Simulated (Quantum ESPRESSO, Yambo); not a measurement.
# Quasiparticle gap of InS (Pnnm) in Yambo, part 2 of 3

How does a plane-wave GW calculation on InS (Pnnm) run from the first input to the gap?

Quantum ESPRESSO 7.5 and Yambo 5.3.0; LDA and many-body steps on it, plane waves. Known limits of the many-body steps: not at the basis limit; no spin-orbit coupling; coarse k mesh.

So far. Step 2 (Ground state): The gap is indirect, with the least direct gap 0.68 eV higher. Step 3 (Bands along the symmetry lines): The gap is 0.512 eV, −0.410 eV from the run before at this level.

The database entry behind the starting cell differs from later determinations by our own check (old, unrefined inner coordinates), so it need not match the best structure at ambient conditions.

## (4) Empty states on the mesh, 4×1×4 mesh, 250 bands

Level of this step: DFT, LDA, plane waves, norm-conserving pseudopotentials (Quantum ESPRESSO).

The sums over transitions need many empty states on a uniform mesh; this step solves for them.

The input, pw.in:

```
&control
  calculation = 'nscf'
  prefix = 'x'
  outdir = 'o'
  pseudo_dir = 'pseudo'
/
&system
  ibrav = 0
  nat = 8
  ntyp = 2
  ecutwfc = 80.0
  nbnd = 250
  force_symmorphic = .true.
/
&electrons
  conv_thr = 1e-9
  electron_maxstep = 80
  diago_full_acc = .true.
  diago_thr_init = 5e-6
/
ATOMIC_SPECIES
  In 114.82 In.upf
  S 32.06 S.upf
CELL_PARAMETERS angstrom
  4.4430000000 0.0000000000 0.0000000000
  0.0000000000 10.6420000000 0.0000000000
  0.0000000000 0.0000000000 3.9400000000
ATOMIC_POSITIONS crystal
  In 0.1250000000 0.1210000000 0.0000000000
  In 0.8750000000 0.8790000000 0.0000000000
  In 0.6250000000 0.3790000000 0.5000000000
  In 0.3750000000 0.6210000000 0.5000000000
  S 0.9950000000 0.3550000000 0.0000000000
  S 0.0050000000 0.6450000000 0.0000000000
  S 0.4950000000 0.1450000000 0.5000000000
  S 0.5050000000 0.8550000000 0.5000000000
K_POINTS automatic
  4 1 4 0 0 0
```

Command:

```bash
> OMP_NUM_THREADS=1 mpirun -n 4 pw.x -nk 4 -in pw.in > pw.out
```

Log:

```text
[banner, memory and clock lines left out]
Program PWSCF v.7.5 starts

     Atomic positions and unit cell read from directory:
     o/x.save/

     Message from routine setup:
     using ibrav=0 with symmetry is DISCOURAGED, use correct ibrav instead

     G-vector sticks info

     bravais-lattice index     =            0
     lattice parameter (alat)  =       8.3961  a.u.
     unit-cell volume          =    1257.1653 (a.u.)^3
     number of atoms/cell      =            8
     number of atomic types    =            2
     number of electrons       =       108.00
     number of Kohn-Sham states=          250
     kinetic-energy cutoff     =      80.0000  Ry
     charge density cutoff     =     320.0000  Ry
     Exchange-correlation= SLA  PW   NOGX NOGC
                           (   1   4   0   0   0   0   0)

     celldm(1)=   8.396053  celldm(2)=   0.000000  celldm(3)=   0.000000
     celldm(4)=   0.000000  celldm(5)=   0.000000  celldm(6)=   0.000000

     crystal axes: (cart. coord. in units of alat)
               a(1) = (   1.000000   0.000000   0.000000 )
               a(2) = (   0.000000   2.395228   0.000000 )
               a(3) = (   0.000000   0.000000   0.886788 )

     reciprocal axes: (cart. coord. in units 2 pi/alat)
               b(1) = (  1.000000  0.000000  0.000000 )
               b(2) = (  0.000000  0.417497  0.000000 )
               b(3) = (  0.000000  0.000000  1.127665 )
     Pseudo is Norm-conserving + core correction, Zval = 21.0
     Generated using ONCVPSP code by D. R. Hamann
     Using radial grid of 1894 points,  6 beta functions with:
     Pseudo is Norm-conserving + core correction, Zval =  6.0
     Generated using ONCVPSP code by D. R. Hamann
     Using radial grid of 1132 points,  6 beta functions with:
     In               21.00   114.82000     In( 1.00)
     S                 6.00    32.06000     S ( 1.00)

      4 Sym. Ops., with inversion, found

   Cartesian axes

     site n.     atom                  positions (alat units)
         1        In     tau(   1) = (   0.1250000   0.2898226   0.0000000  )
         2        In     tau(   2) = (   0.8750000   2.1054058   0.0000000  )
         3        In     tau(   3) = (   0.6250000   0.9077916   0.4433941  )
         4        In     tau(   4) = (   0.3750000   1.4874369   0.4433941  )
         5        S      tau(   5) = (   0.9950000   0.8503061   0.0000000  )
         6        S      tau(   6) = (   0.0050000   1.5449223   0.0000000  )
         7        S      tau(   7) = (   0.4950000   0.3473081   0.4433941  )
         8        S      tau(   8) = (   0.5050000   2.0479203   0.4433941  )

     number of k points=     9
                       cart. coord. in units 2pi/alat
        k(    1) = (   0.0000000   0.0000000   0.0000000), wk =   0.1250000
        k(    2) = (   0.0000000   0.0000000   0.2819162), wk =   0.2500000
        k(    3) = (   0.0000000   0.0000000  -0.5638325), wk =   0.1250000
[...]
k(    8) = (  -0.5000000   0.0000000   0.2819162), wk =   0.2500000
        k(    9) = (  -0.5000000   0.0000000  -0.5638325), wk =   0.1250000

     Dense  grid:   121399 G-vectors     FFT dimensions: (  48, 120,  45)

     The potential is recalculated from file :
     o/x.save/charge-density

     Starting wfcs are   68 randomized atomic wfcs +  182 random wfcs

     Band Structure Calculation

     End of band structure calculation

          k = 0.0000 0.0000 0.0000 ( 15179 PWs)   bands (ev):

  -105.7787-105.7787-105.7772-105.7772 -64.3875 -64.3874 -64.3864 -64.3863
   -64.3802 -64.3802 -64.3785 -64.3785 -64.3426 -64.3425 -64.3207 -64.3205
    -5.6463  -5.5698  -5.4169  -5.2513  -5.2284  -5.2203  -5.2038  -5.1720
    -5.1613  -5.1561  -5.1415  -5.1316  -5.1155  -5.1058  -5.1036  -4.9978
[...]
[... 20 further rows ...]
[...]
60.7089  61.0748

          k = 0.0000 0.0000 0.2819 ( 15139 PWs)   bands (ev):

  -105.7787-105.7787-105.7772-105.7772 -64.3875 -64.3874 -64.3864 -64.3863
[...]
[... 20 further rows ...]
[...]
61.4011  61.6599

          k = 0.0000 0.0000-0.5638 ( 15194 PWs)   bands (ev):

  -105.7787-105.7787-105.7772-105.7772 -64.3875 -64.3875 -64.3864 -64.3864
[...]
18.4319  18.4319  20.7039  20.7039  20.8770  20.8770  20.8977  20.8977
     [... 20 further rows ...]
    59.9034  59.9034  60.4220  60.4220  60.5212  60.5212  60.8053  60.8053
    61.7908  61.7908

          k = 0.2500 0.0000 0.0000 ( 15236 PWs)   bands (ev):

     [... further k-points ...]

     highest occupied, lowest unoccupied level (ev):     8.6194   10.0596

     XML data file, pseudopotentials, collected wavefunctions
```

Elapsed: 2.3 min, on 4 MPI ranks of Arm Neoverse V1, shared host; peak memory 1.6 GiB.

Numbers from this step:

| Item | Value |
| --- | --- |
| gap | 1.440 eV |
| k of the valence top | -0.5, 0, 0 |
| k of the conduction bottom | 0, 0, 0 |
| least direct gap | 2.051 eV |
| k points computed | 9 |
| lowest point of the top converged band, above the valence top | 52.0011 eV |

On this mesh the gap is 1.440 eV. The earlier step found 0.922 eV, so this mesh misses an edge.

## (5) Conversion and set-up

This step: Yambo 5.3.0; conversion and set-up on LDA, plane waves, norm-conserving pseudopotentials.

The states are converted to the many-body program's format and the q mesh is built.

Command:

```bash
> (cd o/x.save; p2y > p2y.log; mv SAVE ../..); yambo > setup.log
```

Log:

```text
 Yambo, version 5.3.0

 [02] CORE Variables Setup
 =========================

  [02.01] Unit cells
  ==================

  Cell kind             :  Unknown
  Atoms in the cell     :  In  S
  number of In atoms    :   4
  number of S  atoms    :   4

  List of atomic masses
  Mass of In    :  114.8200
  Mass of S     :  32.06000

  List of atomic coordinates    : [cc]
  In1       :  1.049507  2.433366  0.000000  order 1
  In2       :   7.34655  17.67710   0.00000  order 2
  In3       :  5.247533  7.621866  3.722760  order 3
  In4       :   3.14852  12.48860   3.72276  order 4
  S1       :  8.354073  7.139215  0.000000  order 5
  S2       :   0.04198  12.97125   0.00000  order 6
  S3       :  4.156046  2.916017  3.722760  order 7
  S4       :   4.24001  17.19445   3.72276  order 8

  Alat factors          :   8.39605  20.11047   7.44552 [a.u.]
  Direct lattice volume :   1257.17    [a.u.]
  Direct lattice vectors:  A[ 1 ]  A[ 2 ]  A[ 3 ]
   A[ 1 ]:  1.000000  0.000000  0.000000  [iru]
   8.396053  0.000000  0.000000  [cc]
   A[ 2 ]:  0.000000  1.000000  0.000000  [iru]
    0.00000  20.11047   0.00000  [cc]
   A[ 3 ]:  0.000000  0.000000  1.000000  [iru]
   0.000000  0.000000  7.445521  [cc]

  Recip. lattice volume :  0.197309 [a.u.]
  Recip. lattice vectors:  B[ 1 ]  B[ 2 ]  B[ 3 ]
   B[ 1 ]:  1.000000  0.000000  0.000000  [iku]
   0.748350  0.000000  0.000000  [cc]
   B[ 2 ]:  0.000000  1.000000  0.000000  [iku]
   0.000000  0.312434  0.000000  [cc]
   B[ 3 ]:  0.000000  0.000000  1.000000  [iku]
   0.000000  0.000000  0.843888  [cc]

  [02.02] Symmetries
  ==================

  Inversion symmetry    : yes
  Spatial inversion     : yes
  Inversion index       :  3
  K-space Time-reversal : no
  Magnetic symmetries   : no
  Group table correct   : yes
  Symmetries units      :  [cc]

   [S 1]:  1.000000  0.000000  0.000000  0.000000  1.000000  0.000000  0.000000  0.000000  1.000000
   [S 2]: -1.000000  0.000000  0.000000  0.000000 -1.000000  0.000000  0.000000  0.000000  1.000000
   [S 3]: -1.000000  0.000000  0.000000  0.000000 -1.000000  0.000000  0.000000  0.000000 -1.000000
   [S 4]:  1.000000  0.000000  0.000000  0.000000  1.000000  0.000000  0.000000  0.000000 -1.000000

  [02.03] Reciprocal space
  ========================

  nG shells         :  16197
  nG charge         :  121399
  nG WFs            :  18075
  nC WFs            :  15238
  G-vecs. in first 80 shells:  [ Number ]
    1   3   5   7  11  13  17  19  23
    27   31   39   43   45   49   57   61   69
    71   75   79   81   85   93   95   99  103
[...]
353   357   365   373   377   381   389   393
  ...
  Shell energy in first 80 shells:  [ mHa ]
[...]
2644.48      2671.58      2696.31      2715.35      2739.58      2747.64      2876.20      2877.12      2924.49
[...]
K_min[ 2 ] :  0.000000  0.000000 -0.250000 [rlu]
  Grid dimensions      :   4   4
  K lattice UC volume  :  0.012332 [a.u.]

  IBZ K-points                                      :   9
  BZ  K-points                                      :  16

  K/Q-points units:
  rlu = crystal or reduced units; cc = cartesian coordinates; iku = interal k-units

  K [1]          [rlu]:  0.000000  0.000000  0.000000
         WF components:  15179
  K [2]          [rlu]:  0.000000  0.000000  0.250000
         WF components:  15139
  K [3]          [rlu]:  0.000000  0.000000 -0.500000
         WF components:  15194
  K [4]          [rlu]:  0.250000  0.000000  0.000000
         WF components:  15236
  K [5]          [rlu]:  0.250000  0.000000  0.250000
         WF components:  15178
  [... 3 further k-points ...]
  K [9]          [rlu]: -0.500000  0.000000 -0.500000
         WF components:  15156

  [02.05] Energies & Occupations
  ==============================

  [X] === General ===
  [X] Electronic Temperature                        :  0.000000  0.000000 [eV K]
  [X] Bosonic    Temperature                        :  0.000000  0.000000 [eV K]
  [X] Finite Temperature mode                       : no
  [X] El. density                                   :  0.57973E+24 [cm-3]
  [X] Fermi Level                                   :  8.619364 [eV]

  [X] === Gaps and Widths ===
  [X] Conduction Band Min                           :  1.440231 [eV]
  [X] Valence Band Max                              :  0.000000 [eV]
  [X] Filled Bands                                  :   54
  [X] Empty Bands                                   :   55  250
  [X] Direct Gap                                    :  2.051053 [eV]
  [X] Direct Gap localized at k                     :   7
  [X] Indirect Gap                                  :  1.440231 [eV]
  [X] Indirect Gap between kpts                     :   7   1
  [X] Last valence band width                       :  1.701791 [eV]
  [X] 1st conduction band width                     :  1.155914 [eV]

  E @ K [1]:  [eV]
  -114.3981 -114.3980 -114.3966 -114.3966  -73.0069  -73.0068  -73.0058  -73.0057
[...]
occ @ K [1]
[...]
E @ K [2]:  [eV]
[...]
occ @ K [2]
[...]
E @ K [3]:  [eV]
[...]
occ @ K [3]
[...]
E @ K [4]:  [eV]
[...]
occ @ K [4]
[...]
E @ K [5]:  [eV]
[...]
occ @ K [5]
[...]
[... 3 further k-points ...]
  E @ K [9]:  [eV]
[...]
occ @ K [9]
[...]
0.000000  0.000000  0.000000  0.000000  0.000000  0.000000  0.000000  0.000000
   0.000000  0.000000  0.000000  0.000000  0.000000  0.000000  0.000000  0.000000

 [03] Transferred momenta grid and indexing
 ==========================================

 IBZ Q-points                                      :   9
 BZ  Q-points                                      :  16

 K/Q-points units:
 rlu = crystal or reduced units; cc = cartesian coordinates; iku = interal k-units

 Q [1]          [rlu]:  0.000000  0.000000  0.000000
 Q [2]          [rlu]:  0.000000  0.000000  0.250000
 Q [3]          [rlu]:  0.000000  0.000000 -0.500000
[...]
Q [8]          [rlu]: -0.500000  0.000000  0.250000
 Q [9]          [rlu]: -0.500000  0.000000 -0.500000

  [03.01] X indexes
  =================

   [03.01.01] Sigma indexes
   ========================

 [06] Game Over & Game summary
```

(Part 2 of 3 ends here.)

[Paths, hosts, dates, memory and timing lines, banners, echoed tables and standing remarks are left out of the program output.]

[Logs are printed without paths, hosts, clocks, repeated set-up lines and the standing remarks that a program may print on its own settings, such as how far it seeks lower states.]

[Runs of the session that timed out or met a known fault of the program may be left out.]

[Hosts, paths, dates, database ids (printed as entryN), source tags and the programs' standing remarks are cut or masked in the printed files.]
